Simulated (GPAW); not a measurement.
## A GW run on LiF (P6_3mc) in GPAW, with inputs changed

Aim: change inputs of a GW run on LiF (P6_3mc) and see what moves.

Main program and level: GPAW 26.7.0; LDA and many-body steps on it, plane waves.

### Step 1. The starting structure

It takes space group P6_3mc (No. 186, hexagonal). Conventional cell: a = 3.061 Å, b = 3.061 Å, c = 4.807 Å, α = 90.00°, β = 90.00°, γ = 120.00°. Nearest to Li lie 4 F at 1.85 to 1.86 Å. Nearest to F lie 4 Li at 1.85 to 1.86 Å. Farther neighbours and most contacts between anions are not listed.

Coordinates:

```
Li F
1.0
     3.06094    0.00000    0.00000
    -1.53047    2.65085    0.00000
     0.00000    0.00000    4.80732
Li F
2 2
Direct
  0.33333 0.66667 0.38115
  0.66667 0.33333 0.88115
  0.33333 0.66667 0.99384
  0.66667 0.33333 0.49384
```

The cell and positions are those that the Materials Project relaxed with its own functionals (PBE, PBE+U or r2SCAN), kept fixed. This is not the form that LiF usually takes at ambient conditions.

### Step 2. Base

This step: GPAW 26.7.0; G0W0 on LDA, plane waves, PAW.

G0W0 replaces the xc potential by the self-energy, built once from these orbitals. Only a window of levels is corrected, while the sums run over the empty bands that the input names.

Input file run.py:

```python
import json
import numpy as np
from gpaw.mpi import world
from gpaw.response.g0w0 import G0W0

gw = G0W0('full.gpw',
    filename='gw',
    kpts=[0],
    bands=(6, 10),
    ecut=60,
    nbands=41,
    integrate_gamma='WS',
    ppa=True)
gw.calculate()
res = {mode: {k: v for k, v in r.items() if k != 'sigma_eskwn'}
       for mode, r in gw.all_results.items()}

if world.rank == 0:
    with open('result.json', 'w') as f:
        json.dump(res, f, default=lambda x: x.tolist())
```

Command:

```console
mpirun -n 4 gpaw python run.py
```

Numbers of over 12 decimals in the logs are rounded to 6 here.

The log of the run:

```text
Using integrator: PointIntegrator
FrequencyGridDescriptor(from 0.000+0.000j to 0.000+27.211j eV, 2 points)
Nonperiodic BCs:  [False False False]
Using integrator: PointIntegrator
FrequencyGridDescriptor(from 0.000+0.000j to 0.000+27.211j eV, 2 points)
Nonperiodic BCs:  [False False False]
  ___  _ _ _
 |   || | | |
 | | || | | |
 |__ ||_____|
 |___|

BZ k-points: Symmetries present (total): 6

  [... matrices ...]
36 k-points: 3 x 3 x 4 Monkhorst-Pack grid + [0.000000,0.000000,1/8]
10 k-points in the irreducible part of the Brillouin zone
       k-points in crystal coordinates                weights
   0:     0.00000000    0.00000000    0.00000000          1/36
   1:     0.00000000    0.00000000    0.25000000          2/36
   2:     0.00000000    0.00000000    0.50000000          1/36
   3:     0.33333333    0.00000000   -0.25000000          6/36
   4:     0.33333333    0.00000000    0.00000000          6/36
   5:     0.33333333    0.00000000    0.25000000          6/36
   6:     0.33333333    0.00000000    0.50000000          6/36
   7:     0.33333333    0.33333333    0.00000000          2/36
   8:     0.33333333    0.33333333    0.25000000          4/36
   9:     0.33333333    0.33333333    0.50000000          2/36

Distributing spins, k-points and bands (1 x 1 x 4) over 4 processes
Number of blocks: 1

Quasi particle states:
k-points (IBZ indices): [0]
Band range: (6, 10)
  [... matrices ...]
Computational parameters:
Plane wave cut-off: 60 eV
Number of bands: 41
Coulomb cutoff: None
Broadening: 0.1 eV

fxc modes: GW
Kernel: RPA
Using Godby-Needs plasmon-pole approximation:
  Fitting energy: i*E0, E0 = 1.000 Hartree
Summing all q:

Calculating screened Coulomb potential
No Coulomb truncation
FrequencyGridDescriptor(from 0.000+0.000j to 0.000+27.211j eV, 2 points)
Removing empty qpoint cache files...

Calculating chi0 body with:
    Ground state adapter containing:
    Number of spins: 1
    Number of kpoints: 36
    Number of irreducible kpoints: 10
    Number of completely occupied states: 8
    Number of partially occupied states: 8
    Occupied states memory: 1.107421875 M / cpu

    Linear response parametrization:
    q_c: [0.0, 0.0, 0.0]
    Number of frequency points: 2
    Planewave cutoff: 60.0
    Number of bands: 41
    Number of planewaves: 37
    Broadening (eta): 1e-06
    comm.size: 4
    kncomm.size: 4
    blockcomm.size: 1

    Memory estimate of potentially large arrays:
        chi0_wGG: 0.041779 M / cpu
Integrating chi0 body.

Symmetries of q_c:
    Direct symmetries (Uq -> q): 6
    Indirect symmetries (TUq -> q): 6
In total 12 allowed symmetries.

  [... matrices ...]
10 groups of equivalent kpoints. 72.222222% reduction.

Integral kind: response function
Integrating chi0 head and wings.

Symmetries of q_c:
    Direct symmetries (Uq -> q): 6
    Indirect symmetries (TUq -> q): 6
In total 12 allowed symmetries.

  [... matrices ...]
10 groups of equivalent kpoints. 72.222222% reduction.

Integral kind: response function wings

Calculating chi0 body with:
    Ground state adapter containing:
    Number of spins: 1
    Number of kpoints: 36
    Number of irreducible kpoints: 10
    Number of completely occupied states: 8
    Number of partially occupied states: 8
    Occupied states memory: 1.107421875 M / cpu

[... the further q-points ...]

Results:
f:      Occupation numbers
eps:     KS-eigenvalues [eV]
vxc:     KS vxc [eV]
exx:     Exact exchange [eV]
sigma:   Self-energies [eV]
dsigma:  Self-energy derivatives
Z:       Renormalization factors
qp:      QP-energies [eV]

k-point 0 (0): (0.000, 0.000, 0.000)                GW
band       f     eps     vxc     exx   sigma  dsigma       Z      qp
                                                                   GW
   6   1.000  -2.648 -23.948 -31.547   4.528  -0.204   0.830  -5.198
   7   1.000  -2.498 -24.114 -31.654   4.515  -0.204   0.830  -5.008
   8   0.000   5.061 -10.465  -5.568  -2.613  -0.112   0.899   7.114
   9   0.000   9.313 -13.007  -7.327  -2.482  -0.131   0.885  12.141
```

It took 8.3 s on 4 MPI ranks of Arm Neoverse V1, shared host; peak memory 0.99 GiB; 33 s of CPU time.

Numbers from this step:

| Property | Result |
| --- | --- |
| G0W0 gap on the points computed | 12.12 eV |
| least direct G0W0 gap on the computed points | 12.12 eV |
| Z at the valence top | 0.8303 |
| Z at the conduction bottom | 0.8990 |
| starting gap on the mesh | 7.558 eV |
| k of the valence top | 0, 0, 0 |
| k of the conduction bottom | 0, 0, 0 |

The gap on the mesh goes from 7.56 eV to 12.12 eV, a correction of +4.56 eV.

### Step 3. Treatment of q = 0

run.py, as its differences from that of step 2:

```diff
@@ -9,5 +9,5 @@
     bands=(6, 10),
-    ecut=60,
-    nbands=41,
-    integrate_gamma='WS',
+    ecut=80,
+    nbands=63,
+    integrate_gamma='reciprocal',
     ppa=True)
```

Command:

```console
mpirun -n 4 gpaw python run.py
```

The log of the run:

```text
Using integrator: PointIntegrator
FrequencyGridDescriptor(from 0.000+0.000j to 0.000+27.211j eV, 2 points)
Nonperiodic BCs:  [False False False]
Using integrator: PointIntegrator
FrequencyGridDescriptor(from 0.000+0.000j to 0.000+27.211j eV, 2 points)
Nonperiodic BCs:  [False False False]
  ___  _ _ _
 |   || | | |
 | | || | | |
 |__ ||_____|
 |___|

BZ k-points: Symmetries present (total): 6

  [... matrices ...]
36 k-points: 3 x 3 x 4 Monkhorst-Pack grid + [0.000000,0.000000,1/8]
10 k-points in the irreducible part of the Brillouin zone
       k-points in crystal coordinates                weights
   0:     0.00000000    0.00000000    0.00000000          1/36
   1:     0.00000000    0.00000000    0.25000000          2/36
   2:     0.00000000    0.00000000    0.50000000          1/36
[...]
8:     0.33333333    0.33333333    0.25000000          4/36
   9:     0.33333333    0.33333333    0.50000000          2/36

Distributing spins, k-points and bands (1 x 1 x 4) over 4 processes
Number of blocks: 1

Quasi particle states:
k-points (IBZ indices): [0]
Band range: (6, 10)
  [... matrices ...]
Computational parameters:
Plane wave cut-off: 80 eV
Number of bands: 63
Coulomb cutoff: None
Broadening: 0.1 eV

fxc modes: GW
Kernel: RPA
Using Godby-Needs plasmon-pole approximation:
  Fitting energy: i*E0, E0 = 1.000 Hartree
Summing all q:

Calculating screened Coulomb potential
No Coulomb truncation
FrequencyGridDescriptor(from 0.000+0.000j to 0.000+27.211j eV, 2 points)
Removing empty qpoint cache files...

Calculating chi0 body with:
    Ground state adapter containing:
    Number of spins: 1
    Number of kpoints: 36
    Number of irreducible kpoints: 10
    Number of completely occupied states: 8
    Number of partially occupied states: 8
    Occupied states memory: 1.107421875 M / cpu

    Linear response parametrization:
    q_c: [0.0, 0.0, 0.0]
    Number of frequency points: 2
    Planewave cutoff: 80.0
    Number of bands: 63
    Number of planewaves: 67
    Broadening (eta): 1e-06
    comm.size: 4
    kncomm.size: 4
    blockcomm.size: 1

    Memory estimate of potentially large arrays:
        chi0_wGG: 0.136993 M / cpu
Integrating chi0 body.

Symmetries of q_c:
    Direct symmetries (Uq -> q): 6
    Indirect symmetries (TUq -> q): 6
In total 12 allowed symmetries.

  [... matrices ...]
10 groups of equivalent kpoints. 72.222222% reduction.

Integral kind: response function
Integrating chi0 head and wings.

Symmetries of q_c:
    Direct symmetries (Uq -> q): 6
    Indirect symmetries (TUq -> q): 6
In total 12 allowed symmetries.

  [... matrices ...]
10 groups of equivalent kpoints. 72.222222% reduction.

Integral kind: response function wings

Calculating chi0 body with:
    Ground state adapter containing:
    Number of spins: 1
    Number of kpoints: 36
    Number of irreducible kpoints: 10
    Number of completely occupied states: 8
    Number of partially occupied states: 8
    Occupied states memory: 1.107421875 M / cpu

[... the further q-points ...]

Results:
f:      Occupation numbers
eps:     KS-eigenvalues [eV]
vxc:     KS vxc [eV]
exx:     Exact exchange [eV]
sigma:   Self-energies [eV]
dsigma:  Self-energy derivatives
Z:       Renormalization factors
qp:      QP-energies [eV]

k-point 0 (0): (0.000, 0.000, 0.000)                GW
band       f     eps     vxc     exx   sigma  dsigma       Z      qp
                                                                   GW
   6   1.000  -2.648 -23.948 -31.547   4.584  -0.211   0.825  -5.137
   7   1.000  -2.498 -24.114 -31.654   4.571  -0.211   0.826  -4.949
   8   0.000   5.061 -10.465  -5.568  -2.685  -0.113   0.899   7.049
   9   0.000   9.313 -13.007  -7.327  -2.548  -0.133   0.883  12.078
```

The job ended after 10 s (4 MPI ranks; peak memory 0.99 GiB; 41 s of CPU time).

This step gave:

```yaml
g0w0_gap_on_the_points_computed: 12.00 eV
least_direct_g0w0_gap_on_the_computed_points: 12.00 eV
z_at_the_valence_top: 0.8261
z_at_the_conduction_bottom: 0.8988
starting_gap_on_the_mesh: 7.558 eV
k_of_the_valence_top: 0, 0, 0
k_of_the_conduction_bottom: 0, 0, 0
```

Against G0W0 in GPAW (3×3×4 mesh, 41 bands, screening to 60 eV, Godby-Needs plasmon pole), the gap moves by −0.124 eV.

### Step 4. Correction for sheets without truncation

run.py, as its differences from that of step 3:

```diff
@@ -11,4 +11,5 @@
     nbands=63,
-    integrate_gamma='reciprocal',
-    ppa=True)
+    integrate_gamma='sphere',
+    ppa=True,
+    q0_correction=True)
 gw.calculate()
```

Command:

```console
mpirun -n 4 gpaw python run.py
```

The log of the run:

```text
Using integrator: PointIntegrator
FrequencyGridDescriptor(from 0.000+0.000j to 0.000+27.211j eV, 2 points)
Nonperiodic BCs:  [False False False]
Using integrator: PointIntegrator
FrequencyGridDescriptor(from 0.000+0.000j to 0.000+27.211j eV, 2 points)
Nonperiodic BCs:  [False False False]

--- the script ended with ---
AssertionError
```

The job ended after 12 s (4 MPI ranks; peak memory 0.54 GiB).

The run stopped with an error after 12 s.

The fault put into this input: correction for sheets without truncation.

### Step 5. Side by side

Times are wall times on 4 MPI ranks of Arm Neoverse V1, shared host, good to a factor of about two.

| run | mesh | bands | screening cutoff (eV) | DFT gap (eV) | gap on the mesh (eV) | direct (eV) | time |
| --- | --- | --- | --- | --- | --- | --- | --- |
| base | 3×3×4 | 41 | 60 | 7.558 | 12.122 | 12.122 | 8.3 s |
| treatment of q = 0 | 3×3×4 | 63 | 80 | 7.558 | 11.998 | 11.998 | 10 s |

### Step 6. What came out

```
base               : 12.122 eV
treatment of q = 0 : 11.998 eV
known limits       : not at the basis limit; coarse k mesh
```

**Reading.** Treatment of q = 0: −0.124 eV against base (keys changed: ecut_chi, nbands and integrate_gamma; the shift is their joint effect). Bands and cutoff are finite, so the gap is not at the basis limit. The miss can reach some tenths of an eV and take either sign; the mesh is an error of its own. These stock PAW sets were not made for GW. In the G0W0 runs levels were corrected at 1 k point alone, so a gap called «on the mesh» is the least over those, and an edge elsewhere would be missed. The 3×3×4 mesh is coarse for this cell, which bears on the long-range parts of exchange and screening.

[Paths, hosts, dates, memory and timing lines, banners, echoed tables and standing remarks are left out of the program output.]

[Logs are printed without paths, hosts, clocks, repeated set-up lines and the standing remarks that a program may print on its own settings, such as how far it seeks lower states.]

[Runs of the session that timed out or met a known fault of the program may be left out.]

[Hosts, paths, dates, database ids (printed as entryN), source tags and the programs' standing remarks are cut or masked in the printed files.]
